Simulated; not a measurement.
## Meshes and cutoff for the phonons of AgI (Fm-3m)

Aim: how dense must the meshes and how high the cutoff be for the phonons of AgI (Fm-3m)?

Main program and level: unnamed code; DFT LDA, scalar-relativistic, plane waves, PAW; PAW set soft_1.

## (1) Set-up

Symmetry: Fm-3m, No. 225, cubic system. Conventional cell: a = 5.900 Å, b = 5.900 Å, c = 5.900 Å, α = 90.00°, β = 90.00°, γ = 90.00°. Nearest to Ag lie 6 I at 2.95 Å. I has 6 Ag at 2.95 Å nearest. Farther neighbours and most contacts between anions are not listed.

## (2) Relaxing to small forces for the phonons

Phonons need a cell at rest on their own settings, so the relaxation is repeated with tight tolerances on forces and stress, using the mesh and the filling of the phonon run that follows.

Input file input.yaml:

```yaml
crystal:
  lattice:
    - [0.0, 2.950207458, 2.950207458]
    - [2.950207458, 0.0, 2.950207458]
    - [2.950207458, 2.950207458, 0.0]
  atoms:
    - { symbol: Ag, position: [0.0, 0.0, 0.0] }
    - { symbol: I, position: [0.5, 0.5, 0.5] }
kpoints:
  mp_grid: { grid: [12, 12, 12] }
hamiltonian:
  xc: lda
  pseudopotentials: { kind: paw, paw: { folder: soft_1 }, xc_functional: pbe }
scf:
  occupations: { method: gaussian, width: 0.01 }
output:
  forces: true
  stress: true
  eigenvalues: true
relax:
  adjacent_minimum: "off"
  f_tol: 0.001
  max_steps: 60
  cell: { stress_tol: 0.01 }
```

The run is started by

```
> dft run input.yaml --threads 4 --pin off --max-ram 10240MiB --backend cpu --events-out ev --progress --plain --runs-dir out
```

Numbers of over 12 decimals in the logs are rounded to 6 here.

The program printed:

```text
Engine: dft, aarch64-unknown-linux-gnu
Pseudopotentials: kind: paw
Pseudopotential: Ag, paw, valence charge 19, recommended cutoff 420 eV (normal), soft_1/Ag.paw
Pseudopotential: I, paw, valence charge 17, recommended cutoff 420 eV (normal), soft_1/I.paw
Functional definition: SPW92
  exchange = slater_x
  correlation = pw_c
Crystal: 2 atoms, lattice volume = 51.356 Å³
[...]
--- Relaxed structure (3 steps of the walk, 3 accepted, 1 SCFs on fresh bases) ---
  F+E_penalty+E_count = -14814.36435170 eV   max|allowed force component| = 3.313e-29 eV/Å   (the final SCF, on the basis selected at the relaxed cell)
  cell:  # Å, volume = 51.3361 Å³
    - [0, 2.949835, 2.949835]
    - [2.949835, 0, 2.949835]
    - [2.949835, 2.949835, 0]
  atoms:
    - { symbol: Ag, position: [0, 0, 0] }
    - { symbol: I, position: [0.500000, 0.500000, 0.500000] }
[key lines of the parts left out:]
SCF converged after 6 iterations
Free energy (F): -14814.364352 eV
Fermi energy:    11.054027 eV
P = ⅓ Tr σ = 0.0000 GPa (0.000 kbar)
```

Run time: 4.3 s. Hardware: 4 threads of Arm Neoverse V1, shared host; peak memory 0.39 GiB; 16 s of CPU time.

Little changed from the start: no atom moved by 0.005 Å and no cell edge by 0.1 %.

This step gave:

* pressure: 1.19e-5 GPa
* gap on the k-mesh: 0.1593 eV
* volume per atom: 25.67 Å³
* direct gap on mesh: 2.544 eV

The forces vanish by symmetry and the pressure is 0.000 GPa, within the tolerances set. The cell now holds 25.67 Å³/atom.

## (3) Phonons on a q mesh

Stability and thermal properties need the whole zone. Linear response on a 4×4×4 q mesh gives force constants as far as a supercell of that size would.

input.yaml, the sections that differ from step 2:

```yaml
crystal:
  lattice:
    - [0.0, 2.9498348938, 2.9498348938]
    - [2.9498348938, 0.0, 2.9498348938]
    - [2.9498348938, 2.9498348938, 0.0]
  atoms:
    - { symbol: Ag, position: [0.0, 0.0, 0.0] }
    - { symbol: I, position: [0.5, 0.5, 0.5] }
output:
  eigenvalues: true
phonons:
  method: dfpt
  qmesh: [4, 4, 4]
  temperatures: { t_max: 1000, t_step: 50 }
  qpath:
    path:
      - [[0.0, 0.0, 0.0], [0.5, 0.0, 0.5], [0.625, 0.25, 0.625]]
      - [[0.375, 0.375, 0.75], [0.0, 0.0, 0.0], [0.5, 0.5, 0.5], [0.5, 0.25, 0.75], [0.5, 0.0, 0.5]]
    npoints: 10
# kpoints, hamiltonian, scf: as in step 2
# relax: removed
```

The program printed:

```text
[...]
Crystal: 2 atoms, lattice volume = 51.336 Å³
Basis set: ecut = 420 eV, 965 PW (Γ), exchange–correlation on 60×60×60 points (8 copies of the dense FFT grid, shifted against one another)
Bands: 22, of which v1, the nominal top of the filled ones, is band 18 counted from 1 (17 counted from 0)
Symmetry: 48 space group operations
k-points: 72 of 1728
[...]
SCF iter   1: F=—  HF=-14815.007761 eV  |F-HF|=—  |Δ(HF+E_count)|=         —  Δρ=4.84e-2  dr2=1.90e0  ethr=3.10e-3  ⟨swp⟩=6.1  Hψ=7853  notcnv=0
[...]
SCF iter   9: F=-14814.364352 eV  HF=-14814.364352 eV  |F-HF|=1.82e-12  |Δ(HF+E_count)|=  3.27e-11  Δρ=2.82e-8  dr2=3.24e-13  ethr=1.00e-12  ⟨swp⟩=6.9  Hψ=7894  notcnv=0
SCF 1 converged in 9 iterations: F = -14814.364352 eV  dr2 = 3.24e-13
[...]
SCF iter   8: F=-14814.364352 eV  HF=-14814.364352 eV  |F-HF|=0.00e0  |Δ(HF+E_count)|=  7.28e-12  Δρ=5.66e-8  dr2=1.95e-12  ethr=1.00e-12  ⟨swp⟩=3.0  Hψ=3599  notcnv=0
SCF 2 converged in 8 iterations: F = -14814.364352 eV  dr2 = 1.95e-12
k-points: 163 of 1728 (irreducible under 8 space group operations, time reversal used)
[...]
SCF iter   5: F=-14814.364352 eV  HF=-14814.364352 eV  |F-HF|=3.27e-11  |Δ(HF+E_count)|=  1.82e-11  Δρ=2.69e-7  dr2=4.35e-11  ethr=1.00e-12  ⟨swp⟩=2.0  Hψ=5495  notcnv=0
SCF 3 converged in 5 iterations: F = -14814.364352 eV  dr2 = 4.35e-11
NSCF: frozen V_eff on 163 k-points
[...]
DFPT response loops at Γ: preconditioner auto → Resta (q_TF=auto, 2.572 Å⁻¹)  ε∞=19.4 (no band partly filled); β = 1.00, the filter's whole step (`scf.mixing.beta` (0.50) is not read by the response loops at its default; to damp them type it under 1.00, their step now; it binds the ground state too); Broyden in place of MSR1
── the response to a field inside a basis, on 12×12×12 k-points: an SCF that follows is theirs, and a resumed run solves both again ──
Bands: 19, of which v1, the nominal top of the filled ones, is band 18 counted from 1 (17 counted from 0)
k-points: 182 of 1728 (irreducible under 12 space group operations)
[...]
Eigensolver: Dense (182 Hₖ)
SCF iter   1: F=—  HF=-14814.355620 eV  |F-HF|=—  |Δ(HF+E_count)|=         —  Δρ=2.25e-4  dr2=3.28e-6  ethr=1.00e-1
[...]
SCF iter   4: F=-14814.355623 eV  HF=-14814.355623 eV  |F-HF|=3.98e-9  |Δ(HF+E_count)|=   3.08e-7  Δρ=5.71e-6  dr2=8.98e-9  ethr=2.97e-9
SCF 1 converged in 4 iterations: F = -14814.355623 eV  dr2 = 8.98e-9
[...]
DFPT response loops at q = (0, 0, 0) (fractional): preconditioner auto → Resta (q_TF=auto, 2.572 Å⁻¹)  ε∞=19.4 (no band partly filled); β = 1.00, the filter's whole step (`scf.mixing.beta` (0.50) is not read by the response loops at its default; to damp them type it under 1.00, their step now; it binds the ground state too); Broyden in place of MSR1
[...]
SCF converged after 9 iterations
Free energy (F): -14814.364352 eV
[...]
Internal energy: -14814.364352 eV  (E = F + TS)
E sigma→0 (E₀):  -14814.364352 eV
Fermi energy:    11.054027 eV
[...]
--- Band table (eV; the first three rows and the last of 72) ---
  k-point 0: bands = [... 14 lower, 7.2281, 9.3169, 9.3169, 9.3169, 11.8611, 19.0923, 19.0923, 19.0923]
  k-point 1: bands = [... 14 lower, 7.2422, 8.8793, 9.4586, 9.4586, 12.3752, 18.2756, 18.9651, 18.9651]
  k-point 2: bands = [... 14 lower, 7.2916, 8.2277, 9.7999, 9.7999, 13.3051, 17.4114, 18.2699, 18.2699]
  k-point 71: bands = [... 14 lower, 7.7603, 7.9265, 7.9265, 8.5357, 14.0941, 16.7269, 17.8527, 17.8527]
--- Phonons (Γ-DFPT): 2 representative perturbations + reference (Σ response iterations 6) ---
  ASR residual: 4.213e-5 → 0.000e0 eV/Å²; symmetrization residual: 2.933e-5 eV/Å²
  ASR residual per site (eV/Å²): 1.01e-5 4.21e-5
  Γ frequencies (cm⁻¹): 0.00 0.00 0.00 74.41 74.41 74.41
  Unit cell's response to a homogeneous field: 3 representative field directions (Σ response iterations 12)
  ε∞ (high-frequency dielectric tensor):
        8.754076     0.000000    -0.000000
        0.000000     8.754076     0.000000
       -0.000000     0.000000     8.754076
  ε⁰ (static dielectric tensor): not given — the deck does not say what the cell's rigid motions are, and on a molecule in a box or a wire the rigid rotations would enter the sum over the modes at Γ. For a crystal or a slab, whose only rigid motions are the translations, set phonons.rigid_motions: translations.
  Born effective charges Z* (e; rows j = field, columns β = displacement):
    site 0:
         1.65663   -0.00000   -0.00000
        -0.00000    1.65663    0.00000
        -0.00000   -0.00000    1.65663
    site 1:
        -1.65663    0.00000    0.00000
         0.00000   -1.65663   -0.00000
         0.00000    0.00000   -1.65663
  Z* charge neutrality: 1.175e-3 e pre-enforcement
  solved inside a basis spanned on the 12×12×12 k-mesh, on 12×12×12 k-points, its susceptibility summed on 16×16×16: ε∞ is read to err by 2.5e-2, Z* by 2.1e-2 e; Z* is corrected for what the basis lacks
  optical modes at Γ without the LO–TO term, one row a degenerate level:
      ω (cm⁻¹)  modes    IR ((D/Å)²/amu)
         74.41      3             3.2577
  optical modes at Γ + LO–TO along q̂ = [1.0000, 0.0000, 0.0000]:
      ω (cm⁻¹)  modes    IR ((D/Å)²/amu)
         74.41      2             2.1718
        103.40      1             1.0859
  optical modes at Γ + LO–TO along q̂ = [0.0000, 1.0000, 0.0000]:
      ω (cm⁻¹)  modes    IR ((D/Å)²/amu)
         74.41      2             2.1718
        103.40      1             1.0859
  optical modes at Γ + LO–TO along q̂ = [0.0000, 0.0000, 1.0000]:
      ω (cm⁻¹)  modes    IR ((D/Å)²/amu)
         74.41      2             2.1718
        103.40      1             1.0859
--- Phonons (arbitrary-q DFPT): 8 irreducible q on the 4×4×4 mesh ---
  q = [0.0000, 0.0000, 0.0000] (star 1, of the zone-centre solve; hermiticity 4.94e-5, symmetrization 1.52e-10): -0.00 0.00 0.00 74.41 74.41 74.41
  q = [0.0000, 0.0000, 0.2500] (star 8, 2 solved perturbations on 936 of 1728 k-point pairs; hermiticity 1.77e-5, symmetrization 1.88e-11): 32.27 32.27 67.06 69.83 69.83 110.92
[...]
q = [0.0000, 0.2500, 0.2500] (star 6, 4 solved perturbations in 1608 linear systems a pass and spin channel, the states on 510 of 1728 k-point pairs; hermiticity 1.34e-5, symmetrization 5.56e-13): 26.21 26.21 79.07 86.85 86.85 92.55
[...]
sum rule: each row above includes the acoustic sum rule's correction from the zone centre's row sums; it moved no ω² by more than (0.30 cm⁻¹)²
  mesh force constants: q→R imaginary residual 4.70e-18; ASR residual 4.213e-5 → 0.000e0 eV/Å²; symmetrization residual 2.220e-15 eV/Å²
  interpolated dispersion: 63 rows × 6 modes
  density of states and harmonic sums: on the 20×20×20 q-mesh, interpolated from the force constants of a 4×4×4 supercell (with the dipole–dipole term)
  largest difference from the sums on the solved wave vectors: F 3.61e-2 eV, S 4.71e-5 and C_V 1.10e-5 eV/K
  zero-point energy: 0.026206 eV/cell   skipped modes (ω ≤ 0): 21, of them read as no rigid motion or as one in doubt: 18 (4.400e-2 modes/cell left out, lowest -26.03 cm⁻¹)   left out of the sums: 7.40e-3 of the cell's modes: C_V's classical limit lies that fraction below 3 k_B per atom; for a crystal, a wire or a layer, F and S can be off by more, and a phonons.interpolated_qmesh denser along its periods is the remedy for the sampling
```

Run time: 8.2 min. Hardware: 4 threads; peak memory 4.1 GiB; 32 min of CPU time.

The column dr2 measures how far the density is from self-consistency, as an energy; F and HF (Harris–Foulkes) agree once it is small.

Numbers from this step:

```yaml
sum_rule_residual_before_enforcement: 4.21e-5 eV/Å²
lowest_frequency_on_the_path: -26.03 cm⁻¹
point_group: m-3m
highest_frequency_on_the_path_or_at_a_solved_wavevector: 118.7 cm⁻¹
highest_optical_mode_at_the_zone_centre_no_lo_to_term: 74.41 cm⁻¹
lowest_optical_zone_centre_mode: 74.41 cm⁻¹
lowest_mode_on_the_q_mesh_acoustic_modes_at_gamma_apart: -26.03 cm⁻¹
```

Frequencies (cm⁻¹) solved at each irreducible wavevector; negative means imaginary. Frequencies by wavevector, by row:

| q in reciprocal lattice units | star | mode 1 | mode 2 | mode 3 | mode 4 | mode 5 | mode 6 |
| --- | --- | --- | --- | --- | --- | --- | --- |
| 0 0 0 | 1 | 0 | 0 | 0 | 74.4 | 74.4 | 74.4 |
| 0 0 0.25 | 8 | 32.3 | 32.3 | 67.1 | 69.8 | 69.8 | 110.9 |
| 0 0 -0.5 | 4 | -26 | -26 | 67.8 | 67.8 | 94.2 | 116.5 |
| 0 0.25 0.25 | 6 | 26.2 | 26.2 | 79.1 | 86.8 | 86.8 | 92.5 |
| 0 0.25 -0.5 | 24 | 41.5 | 57 | 63.3 | 80.6 | 91.9 | 114.2 |
| 0 0.25 -0.25 | 12 | 22.3 | 37.5 | 68.4 | 85.1 | 99.2 | 104.3 |
| 0 -0.5 -0.5 | 3 | 32.4 | 32.4 | 48.8 | 96.7 | 96.7 | 118.7 |
| 0.25 -0.5 -0.25 | 6 | 42.9 | 42.9 | 76.4 | 83.8 | 108.6 | 108.6 |

Interpolated from a 4×4×4 q mesh, with the LO-TO term (at Γ the limit along the path; where Γ stands inside the path, tables give the limit on arrival). Phonon branches along the path, in cm⁻¹:

| point | branch 1 | branch 2 | branch 3 | branch 4 | branch 5 | branch 6 |
| --- | --- | --- | --- | --- | --- | --- |
| Γ | 0 | 0 | 0 | 74 | 74 | 103 |
| halfway | 26 | 26 | 79 | 87 | 87 | 93 |
| X | 32 | 32 | 49 | 97 | 97 | 119 |
| halfway | 37 | 44 | 48 | 93 | 100 | 118 |
| U | 44 | 46 | 64 | 83 | 105 | 114 |
| jump to K | 44 | 46 | 64 | 83 | 105 | 114 |
| halfway | 28 | 32 | 66 | 77 | 90 | 104 |
| Γ | 0 | 0 | 0 | 74 | 74 | 103 |
| halfway | 32 | 32 | 67 | 70 | 70 | 111 |
| L | -26 | -26 | 68 | 68 | 94 | 116 |
| halfway | 39 | 54 | 67 | 78 | 90 | 115 |
| W | 43 | 43 | 76 | 84 | 109 | 109 |
| halfway | 36 | 48 | 55 | 93 | 101 | 116 |
| X | 32 | 32 | 49 | 97 | 97 | 119 |

The phonon branches as a text plot (rows in cm⁻¹):

```
    116 |         *********                  ***********    *****
    110 |        *         *               **           ****
    104 |***            *** ***************             *   **
     98 |   *   * ******       *                       *      ***
     92 |    *****     **       *              ********     ***
     86 |    ***         **  *** *            *           **
     80 |  **  *            *   * ***                 ****
     73 |**  ** *          **       ******** *       *  ****
     67 |        *           *******        ************    *
     61 |         **     **                                  *
     55 |   *                     **       *          *
     49 |           *******                          * **    ****
     43 |              ******             *         *  ******
     37 |  *          **    ****    *                 *     ****
     31 |       *******         ****     * ***       *         **
     25 |    ***             ** *****     *        *
     19 | * *                  *     *   *    *     *
     13 |  *                        **  *
      7 | *                          *  *
      1 |*                            **
     -5 |                                      *
    -11 |                                          *
    -17 |                                         *
    -23 |                                       ***
         Γ           X  U|K            Γ         L        W     X
```

Symmetry leaves 8 wavevectors to solve. The lowest mode among them, the acoustic zeros apart, lies at q = (0, 0, -0.5) and is imaginary, 26.0i cm⁻¹, so the energy falls along it.

(Continued in part 2 of 4.)

[Logs are printed without paths, hosts, clocks, repeated set-up lines and the standing remarks that a program may print on its own settings, such as how far it seeks lower states.]

[Hosts, paths, dates, database ids (printed as entryN), source tags and the programs' standing remarks are cut or masked in the printed files.]
